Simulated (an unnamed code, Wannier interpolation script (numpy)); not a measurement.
## NbIr: Hall response under strain

How sensitive is the Hall response of NbIr to the lattice?

Main program and level: unnamed code; PBE, plane waves, spinors with spin–orbit coupling; Wannier interpolation.

**1. Set-up**

It takes space group P4/mmm (No. 123, tetragonal). Conventional cell: a = 2.850 Å, b = 2.850 Å, c = 3.861 Å, α = 90.00°, β = 90.00°, γ = 90.00°. Nearest to Nb lie 8 Ir at 2.79 Å and 4 Nb at 2.85 Å. Nearest to Ir lie 8 Nb at 2.79 Å and 4 Ir at 2.85 Å. Farther neighbours are not listed.

Structure file:

```cif
data_structure
_symmetry_space_group_name_H-M 'P 1'
_symmetry_Int_Tables_number 1
_cell_length_a 2.8503
_cell_length_b 2.8503
_cell_length_c 3.8610
_cell_angle_alpha 90.000
_cell_angle_beta 90.000
_cell_angle_gamma 90.000
_cell_volume 31.37
loop_
_atom_site_label
_atom_site_type_symbol
_atom_site_fract_x
_atom_site_fract_y
_atom_site_fract_z
_atom_site_occupancy
Nb1 Nb 0.50000 0.50000 0.50000 1
Ir2 Ir 0.00000 0.00000 0.00000 1
```

The cell is taken from the Crystallography Open Database. 

**2. Self-consistent run, the unnamed code**

A spin Hall current needs spin–orbit coupling here, so the states are spinors from the start. The run fixes the density and the energy scale for the windows of the Wannier step. A path through the zone is solved too, as a test for the model.

The input, input.yaml:

```yaml
crystal:
  lattice:
    - [2.850347435, 0.0, 0.0]
    - [0.0, 2.850347435, 0.0]
    - [0.0, 0.0, 3.861]
  atoms:
    - { symbol: Nb, position: [0.5, 0.5, 0.5] }
    - { symbol: Ir, position: [0.0, 0.0, 0.0] }
kpoints:
  mp_grid: { grid: [7, 7, 6] }
  band_path:
    path:
      - [0.0, 0.0, 0.0]
      - [0.0, 0.5, 0.0]
      - [0.5, 0.5, 0.0]
      - [0.0, 0.0, 0.0]
      - [0.0, 0.0, 0.5]
      - [0.0, 0.5, 0.5]
    npoints: 15
scf:
  occupations: { method: fermi_dirac, width: 0.05 }
  n_extra_bands: 24
  max_iter: 120
hamiltonian:
  xc: pbe
magnetization:
  noncollinear: true
  spin_orbit: true
output:
  write_bands: true
  eigenvalues: true
checkpoint:
  write: ck
```

Launch:

```console
> dft run input.yaml --threads 4 --pin off --max-ram 9216MiB --backend cpu --events-out ev --progress --plain --runs-dir out
```

Numbers of over 12 decimals in the logs are rounded to 6 here.

What it wrote:

```text
scf.n_extra_bands = 24 over 30 filled bands (N_el = 30.0): the run solves 54 bands
Engine: dft, x86_64-unknown-linux-gnu
Pseudopotentials: kind: paw_fr
Pseudopotential: Nb, paw_fr, valence charge 13, recommended cutoff 420 eV (normal), Nb.paw#standard-fr
Pseudopotential: Ir, paw_fr, valence charge 17, recommended cutoff 420 eV (normal), Ir.paw#standard-fr
Functional definition: PBE
[...]
k-point 0: bands = [... 26 lower, 20.8529, 20.8529, 21.6970, 21.6970, 23.3921, 23.3921, 25.5177, 25.5177, ... 20 higher]
  k-point 1: bands = [... 26 lower, 20.5675, 20.5675, 21.7207, 21.7207, 22.7997, 22.7997, 24.5601, 24.5601, ... 20 higher]
  k-point 2: bands = [... 26 lower, 20.4112, 20.4112, 21.2026, 21.2026, 21.8326, 21.8326, 23.2897, 23.2897, ... 20 higher]
  k-point 39: bands = [... 26 lower, 19.6355, 19.6355, 20.8170, 20.8170, 23.2126, 23.2126, 24.3402, 24.3402, ... 20 higher]
[key lines of the parts left out:]
SCF converged after 9 iterations
Magnetization: |M| = 0.0000 μB,  M = (+0.0000, +0.0000, +0.0000) μB
Free energy (F): -16521.490329 eV
Fermi energy:    21.867061 eV
```

Wall time 4.9 s (4 threads of Intel Xeon Platinum 8375C at 2.90GHz (Ice Lake), shared host); peak memory 0.66 GiB; 18 s of CPU time.

Numbers from this step:

```
Fermi energy : 21.87 eV
```

The run, held to time reversal, converged; its Fermi energy lies at 21.87 eV on this program's zero.

**3. The Wannier set**

Hall sums need up to millions of k-points, far too many to solve directly. Wannier functions carry the Hamiltonian from a coarse mesh to any point. States in the frozen window are kept exactly on the mesh, and the wide outer window gives the s and p orbitals states to project on.

Trial orbitals: Nb 5s, Nb 5p, Nb 4d, Ir 6s, Ir 6p and Ir 5d (36 spinor functions). The windows are counted from the Fermi energy of the run before: outer to 39.7 eV above it, frozen to 3.0 eV.

input.yaml, the sections that differ from step 2:

```yaml
kpoints:
  mp_grid: { grid: [7, 7, 6] }
checkpoint:
  read: ck
output:
  wannier:
    kmesh: [5, 5, 4]
    projections:
      - { species: Nb, l: s, shell: 5 }
      - { species: Nb, l: p, shell: 5 }
      - { species: Nb, l: d, shell: 4 }
      - { species: Ir, l: s, shell: 6 }
      - { species: Ir, l: p, shell: 6 }
      - { species: Ir, l: d, shell: 5 }
    seedname: w
    disentanglement: { window: [13.21, 61.57], frozen_window: [13.21, 24.87] }
# crystal, scf, hamiltonian, magnetization: as in step 2
```

What it wrote:

```text
Nb: the file doesn't list 5p, so it is added from the neutral free atom; the dataset's partial waves leave at most 1.7e-3 of an orbital's norm unspanned inside its sphere
Ir: the file doesn't list 6p, so it is added from the neutral free atom; the dataset's partial waves leave at most 2.8e-2 of an orbital's norm unspanned inside its sphere
[...]
Crystal: 2 atoms, lattice volume = 31.369 Å³
[...]
k-point 0: bands = [... 26 lower, 20.8529, 20.8529, 21.6970, 21.6970, 23.3921, 23.3921, 25.5177, 25.5177, ... 20 higher]
  k-point 1: bands = [... 26 lower, 20.5675, 20.5675, 21.7207, 21.7207, 22.7997, 22.7997, 24.5601, 24.5601, ... 20 higher]
  k-point 2: bands = [... 26 lower, 20.4112, 20.4112, 21.2026, 21.2026, 21.8326, 21.8326, 23.2897, 23.2897, ... 20 higher]
  k-point 39: bands = [... 26 lower, 19.6355, 19.6355, 20.8170, 20.8170, 23.2126, 23.2126, 24.3402, 24.3402, ... 20 higher]
[key lines of the parts left out:]
SCF converged after 3 iterations
Magnetization: |M| = 0.0000 μB,  M = (+0.0000, +0.0000, +0.0000) μB
Free energy (F): -16521.490329 eV
Fermi energy:    21.867053 eV
```

The job ended after 15 s (4 threads; peak memory 1 GiB; 48 s of CPU time).

The run wrote the overlaps, projections and energies for the next step.

**4. Berry-phase sums**

Now the model is summed over the zone. Several meshes show the convergence; the finer ones use the symmetry of the state to skip equivalent points.

A script picks the subspace from the projections, lowers the spread by a short descent, and takes spin and orbital operators from the orthonormalised projections. Pairs of states closer than 0.02 eV are damped in the spin and orbital sums (the key broadening serves the optics alone). Meshes are rounded to multiples of the Wannier mesh, and the results are averaged over the point group, which imposes its zeros and equalities. The tops of the windows are set anew from the energies on the Wannier mesh. The key l_leaves_out drops the listed p shells from the orbital operator. 

The input, berry.in:

```
seed = w
model = projections
fermi_energy = 21.86706
temperature = 300
threads = 4
electrons = 14
meshes = 20 20 16  50 50 40  70 70 56
reduce_mesh = true
outer_window = 13.21 60.41
frozen_window = 13.21 24.87
subspace_iterations = 15
spread_steps = 150
start = atomic
l_leaves_out = 2 5  # p shells of the metals
broadening = 0.1
bands_file = bands.tsv
path = 0 0 0  0 0.5 0  0.5 0.5 0  0 0 0  0 0 0.5  0 0.5 0.5
check_window = 1.5
```

Launch:

```console
> python berry.py berry.in
```

What it wrote:

```text
Wannier interpolation of Berry-phase quantities

 bands 86, functions 36, k-points 100 (5 5 4), neighbours 6
 states in the outer window: 64 to 68; frozen: 14 to 22
 subspace: Omega_I = 34.6045 A^2 after 15 iterations; least singular value of the projections 3.62e-02; spread descent 150 steps; share on the trial orbitals 0.9873
 total spread 43.5789 A^2
   n      centre (A)                     spread (A^2)
   1    1.9943    0.8619    1.9306     1.4508
   2    1.9882    1.9877    1.9307     1.4495
   3    1.4259    1.4245    1.0850     1.3888
   4    1.4251    1.4251    2.7763     1.3718
   5    0.8643    0.8498    1.9307     1.4528
   6    0.8569    1.9978    1.9304     1.4494
[...]
sums are averaged over 32 operations of the point group (16 with time reversal)
 Fermi level of the model for 14 electrons at 300 K: 21.8596 eV (-7 meV from the typed one)

 bands on the path within 1.5 eV of the Fermi level: miss against the run's own, r.m.s. 28.7 meV, largest 203 meV (781 levels)
 model ready after 28 s

 anomalous Hall conductivity at the Fermi level (S/cm)
   mesh            T = 0: yz          zx          xy    |  T: yz          zx          xy       seconds   points summed
   20   20   16          0.0         0.0         0.0  |         0.0         0.0         0.0       5.6      6400
   50   50   40          0.0         0.0         0.0  |         0.0         0.0         0.0      10.6     12600
   70   70   56          0.0         0.0         0.0  |         0.0         0.0         0.0      23.2     28800
 mesh 20 20 16: spin Hall z:xy x:yz y:zx     361.5     112.7     101.0; orbital    4194.5    3256.6    2317.5; Nernst   0.000   0.000   0.000
 mesh 50 50 40: spin Hall z:xy x:yz y:zx     181.1     120.7      55.6; orbital    4213.7    3298.3    2231.3; Nernst   0.000   0.000   0.000
 mesh 70 70 56: spin Hall z:xy x:yz y:zx     238.0     118.5      68.1; orbital    4182.1    3299.3    2282.7; Nernst   0.000   0.000   0.000
 largest part removed by the averaging on the shifted mesh 20 20 16 (noise of model and mesh): ahc 159, shc 81, ohc 137

 at the Fermi level, T = 300 K: states below 14.000, density of states 1.659 /eV a cell
[...]
plasma energies xx yy zz (eV):    7.707    7.707    7.546
[...]
spin Hall conductivity ((hbar/e) S/cm); rows current, columns field
   x         0.0        0.0        0.0
             0.0        0.0      118.5
             0.0      -68.1        0.0
   y         0.0        0.0     -118.5
             0.0        0.0        0.0
            68.1        0.0        0.0
   z         0.0      238.0        0.0
          -238.0        0.0        0.0
             0.0        0.0        0.0
 orbital (atom-centred) Hall conductivity ((hbar/e) S/cm); rows current, columns field
   x         0.0        0.0        0.0
             0.0        0.0     3299.3
             0.0    -2282.7        0.0
   y         0.0        0.0    -3299.3
             0.0        0.0        0.0
          2282.7        0.0        0.0
   z         0.0     4182.1        0.0
         -4182.1        0.0        0.0
             0.0        0.0        0.0
[...]
done after 67 s
```

Run time: 68 s. Hardware: 4 threads; peak memory 0.47 GiB; 3.3 min of CPU time.

The model follows the run's bands within 1.5 eV of the Fermi energy to 29 meV r.m.s. and 203 meV at worst, inside the 50 and 400 meV that were set as limits.

On the meshes from coarse to fine the spin Hall component z:xy at 300 K reads 362, 181 and 238 (hbar/e) S/cm. The last step changes it by about 24 %, so the sum is not converged.

T = 300 K, mesh [70, 70, 56]. The spin Hall conductivity by shift of the Fermi energy, zero at the neutral filling; values in (hbar/e) S/cm:

```csv
shift of the Fermi energy (eV),z:xy,x:yz,y:zx
-1.50,253,665,656
-1.35,300,434,485
-1.20,361,433,598
-1.05,104,500,659
-0.95,-61.1,500,676
-0.80,35,427,688
-0.65,-33.3,251,447
-0.50,18.3,169,259
-0.35,160,218,226
-0.20,250,264,222
-0.05,238,159,113
0.00,238,118,68.1
0.05,153,86.9,27.4
0.20,-48.6,64.3,-57.9
0.35,2,50.8,-22.5
0.50,81.8,21.7,-31.5
0.65,118,13.2,-18.7
0.80,116,50.1,33
0.95,110,113,96.2
1.05,121,168,152
1.20,143,279,255
1.35,170,393,414
1.50,410,375,387
```

**5. Self-consistent run, the unnamed code**

The cell is changed (axial strain +0.040, counted from the unstrained cell), and the chain is run anew.

The cell differs from the one that the last finished run ended in (a 2.850 → 2.795 Å, b 2.850 → 2.795 Å, c 3.861 → 4.015 Å).

input.yaml, the sections that differ from step 3:

```yaml
crystal:
  lattice:
    - [2.79499561, 0.0, 0.0]
    - [0.0, 2.79499561, 0.0]
    - [0.0, 0.0, 4.01544]
  atoms:
    - { symbol: Nb, position: [0.5, 0.5, 0.5] }
    - { symbol: Ir, position: [0.0, 0.0, 0.0] }
kpoints:
  mp_grid: { grid: [8, 8, 5] }
  band_path:
    path:
      - [0.0, 0.0, 0.0]
      - [0.0, 0.5, 0.0]
      - [0.5, 0.5, 0.0]
      - [0.0, 0.0, 0.0]
      - [0.0, 0.0, 0.5]
      - [0.0, 0.5, 0.5]
    npoints: 15
output:
  write_bands: true
  eigenvalues: true
checkpoint:
  write: ck
# scf, hamiltonian, magnetization: as in step 3
```

Launch:

```console
> dft run input.yaml --threads 4 --pin off --max-ram 9216MiB --backend cpu --events-out ev --progress --plain --runs-dir out
```

What it wrote:

```text
[...]
Crystal: 2 atoms, lattice volume = 31.369 Å³
Basis set: ecut = 420 eV, 617 PW (Γ)
Bands: 54, of which v1, the nominal top of the filled ones, is band 30 counted from 1 (29 counted from 0)
Symmetry: 16 space group operations + 16 with time reversal
[...]
k-points: 45 of 320
Projection manifold: j_resolved (fully-relativistic pseudo-atomic orbitals)
[...]
k-point 0: bands = [... 26 lower, 20.4898, 20.4898, 22.0028, 22.0028, 22.9266, 22.9266, 24.7644, 24.7644, ... 20 higher]
  k-point 1: bands = [... 26 lower, 20.3191, 20.3191, 22.0483, 22.0483, 22.0553, 22.0553, 23.6508, 23.6508, ... 20 higher]
  k-point 2: bands = [... 26 lower, 20.6369, 20.6369, 20.7308, 20.7308, 22.1616, 22.1616, 22.3908, 22.3908, ... 20 higher]
  k-point 44: bands = [... 26 lower, 20.5315, 20.5315, 21.0052, 21.0052, 23.6126, 23.6126, 24.3991, 24.3991, ... 20 higher]
[key lines of the parts left out:]
SCF converged after 8 iterations
Magnetization: |M| = 0.0000 μB,  M = (+0.0000, +0.0000, +0.0000) μB
Free energy (F): -16521.461003 eV
Fermi energy:    21.774197 eV
```

Elapsed: 5 s, on 4 threads; peak memory 0.67 GiB; 19 s of CPU time.

This step gave:

```
Fermi energy : 21.77 eV
```

The run, held to time reversal, converged; its Fermi energy lies at 21.77 eV on this program's zero.

**6. The Wannier set**

The Wannier step is made anew for this run.

Trial orbitals: Nb 5s, Nb 5p, Nb 4d, Ir 6s, Ir 6p and Ir 5d (36 spinor functions). The windows are counted from the Fermi energy of the run before: outer to 39.7 eV above it, frozen to 3.0 eV.

input.yaml, the sections that differ from step 5:

```yaml
kpoints:
  mp_grid: { grid: [8, 8, 5] }
checkpoint:
  read: ck
output:
  wannier:
    kmesh: [5, 5, 4]
    projections:
      - { species: Nb, l: s, shell: 5 }
      - { species: Nb, l: p, shell: 5 }
      - { species: Nb, l: d, shell: 4 }
      - { species: Ir, l: s, shell: 6 }
      - { species: Ir, l: p, shell: 6 }
      - { species: Ir, l: d, shell: 5 }
    seedname: w
    disentanglement: { window: [13.17, 61.48], frozen_window: [13.17, 24.77] }
# crystal, scf, hamiltonian, magnetization: as in step 5
```

What it wrote:

```text
[...]
Crystal: 2 atoms, lattice volume = 31.369 Å³
Basis set: ecut = 420 eV, 617 PW (Γ)
Bands: 54, of which v1, the nominal top of the filled ones, is band 30 counted from 1 (29 counted from 0)
Symmetry: 16 space group operations + 16 with time reversal
[...]
k-points: 45 of 320
Projection manifold: j_resolved (fully-relativistic pseudo-atomic orbitals)
[...]
k-point 0: bands = [... 26 lower, 20.4898, 20.4898, 22.0029, 22.0029, 22.9266, 22.9266, 24.7644, 24.7644, ... 20 higher]
  k-point 1: bands = [... 26 lower, 20.3192, 20.3192, 22.0483, 22.0483, 22.0554, 22.0554, 23.6508, 23.6508, ... 20 higher]
  k-point 2: bands = [... 26 lower, 20.6370, 20.6370, 20.7309, 20.7309, 22.1617, 22.1617, 22.3908, 22.3908, ... 20 higher]
  k-point 44: bands = [... 26 lower, 20.5315, 20.5315, 21.0053, 21.0053, 23.6127, 23.6127, 24.3990, 24.3990, ... 20 higher]
[key lines of the parts left out:]
SCF converged after 2 iterations
Magnetization: |M| = 0.0000 μB,  M = (+0.0000, +0.0000, +0.0000) μB
Free energy (F): -16521.461003 eV
Fermi energy:    21.774203 eV
```

The job ended after 15 s (4 threads; peak memory 1 GiB; 49 s of CPU time).

The run wrote the overlaps, projections and energies for the next step.

**7. Berry-phase sums**

The script again builds its own model from the overlaps and sums it.

berry.in: that of step 4 with these lines changed.

```diff
@@ -2,3 +2,3 @@
 model = projections
-fermi_energy = 21.86706
+fermi_energy = 21.77420
 temperature = 300
@@ -8,4 +8,4 @@
 reduce_mesh = true
-outer_window = 13.21 60.41
-frozen_window = 13.21 24.87
+outer_window = 13.17 61.43
+frozen_window = 13.17 24.77
 subspace_iterations = 15
```

Launch:

```console
> python berry.py berry.in
```

What it wrote:

```text
Wannier interpolation of Berry-phase quantities

 bands 88, functions 36, k-points 100 (5 5 4), neighbours 6
 states in the outer window: 64 to 70; frozen: 14 to 22
 subspace: Omega_I = 33.9444 A^2 after 15 iterations; least singular value of the projections 4.00e-02; spread descent 150 steps; share on the trial orbitals 0.9868
 total spread 42.6566 A^2
   n      centre (A)                     spread (A^2)
   1    0.8229    1.9712    2.0077     1.4096
   2    1.9711    1.9710    2.0078     1.4084
   3    1.3977    1.3977    1.1855     1.3643
   4    1.3977    1.3970    1.1858     1.3617
   5    1.9719    1.9711    2.0078     1.4082
   6    0.8231    1.9717    2.0077     1.4081
[...]
sums are averaged over 32 operations of the point group (16 with time reversal)
 Fermi level of the model for 14 electrons at 300 K: 21.7773 eV (+3 meV from the typed one)

 bands on the path within 1.5 eV of the Fermi level: miss against the run's own, r.m.s. 28.7 meV, largest 180 meV (837 levels)
 model ready after 29 s

 anomalous Hall conductivity at the Fermi level (S/cm)
   mesh            T = 0: yz          zx          xy    |  T: yz          zx          xy       seconds   points summed
   20   20   16          0.0         0.0         0.0  |         0.0         0.0         0.0       5.6      6400
   50   50   40          0.0         0.0         0.0  |         0.0         0.0         0.0      10.5     12600
   70   70   56          0.0         0.0         0.0  |         0.0         0.0         0.0      24.0     28800
 mesh 20 20 16: spin Hall z:xy x:yz y:zx      38.5     366.2     199.8; orbital    3621.4    3355.2    2646.9; Nernst   0.000   0.000   0.000
 mesh 50 50 40: spin Hall z:xy x:yz y:zx      45.6     380.7     207.8; orbital    3628.5    3350.8    2636.6; Nernst   0.000   0.000   0.000
 mesh 70 70 56: spin Hall z:xy x:yz y:zx      48.2     383.0     208.1; orbital    3619.8    3348.3    2646.6; Nernst   0.000   0.000   0.000
 largest part removed by the averaging on the shifted mesh 20 20 16 (noise of model and mesh): ahc 3, shc 24, ohc 51

 at the Fermi level, T = 300 K: states below 14.001, density of states 1.943 /eV a cell
[...]
plasma energies xx yy zz (eV):    8.028    8.028    7.655
[...]
spin Hall conductivity ((hbar/e) S/cm); rows current, columns field
   x         0.0        0.0        0.0
             0.0        0.0      383.0
             0.0     -208.1        0.0
   y         0.0        0.0     -383.0
             0.0        0.0        0.0
           208.1        0.0        0.0
   z         0.0       48.2        0.0
           -48.2        0.0        0.0
             0.0        0.0        0.0
 orbital (atom-centred) Hall conductivity ((hbar/e) S/cm); rows current, columns field
   x         0.0        0.0        0.0
             0.0        0.0     3348.3
             0.0    -2646.6        0.0
   y         0.0        0.0    -3348.3
             0.0        0.0        0.0
          2646.6        0.0        0.0
   z         0.0     3619.8        0.0
         -3619.8        0.0        0.0
             0.0        0.0        0.0
[...]
done after 69 s
```

Elapsed: 69 s, on 4 threads; peak memory 0.44 GiB.

The model follows the run's bands within 1.5 eV of the Fermi energy to 29 meV r.m.s. and 180 meV at worst, inside the 50 and 400 meV that were set as limits.

On the meshes from coarse to fine the spin Hall component z:xy at 300 K reads 38, 46 and 48 (hbar/e) S/cm. The last step changes it by about 5 %.

(Continued in part 2 of 2.)

[Logs and program files are shortened in this print: banners, set-up blocks, solver, clock and traceback lines can be left out without a mark of their own.]

[Logs are printed without paths, hosts, clocks, repeated set-up lines and the standing remarks that a program may print on its own settings, such as how far it seeks lower states.]

[Hosts, paths, dates, database ids (printed as entryN), source tags and the programs' standing remarks are cut or masked in the printed files.]

[Where a cell is said to come from a database of computed structures, the database is the Materials Project.]

[Lattice constants of own cells that a recipe calls measured were typed without a cited source.]
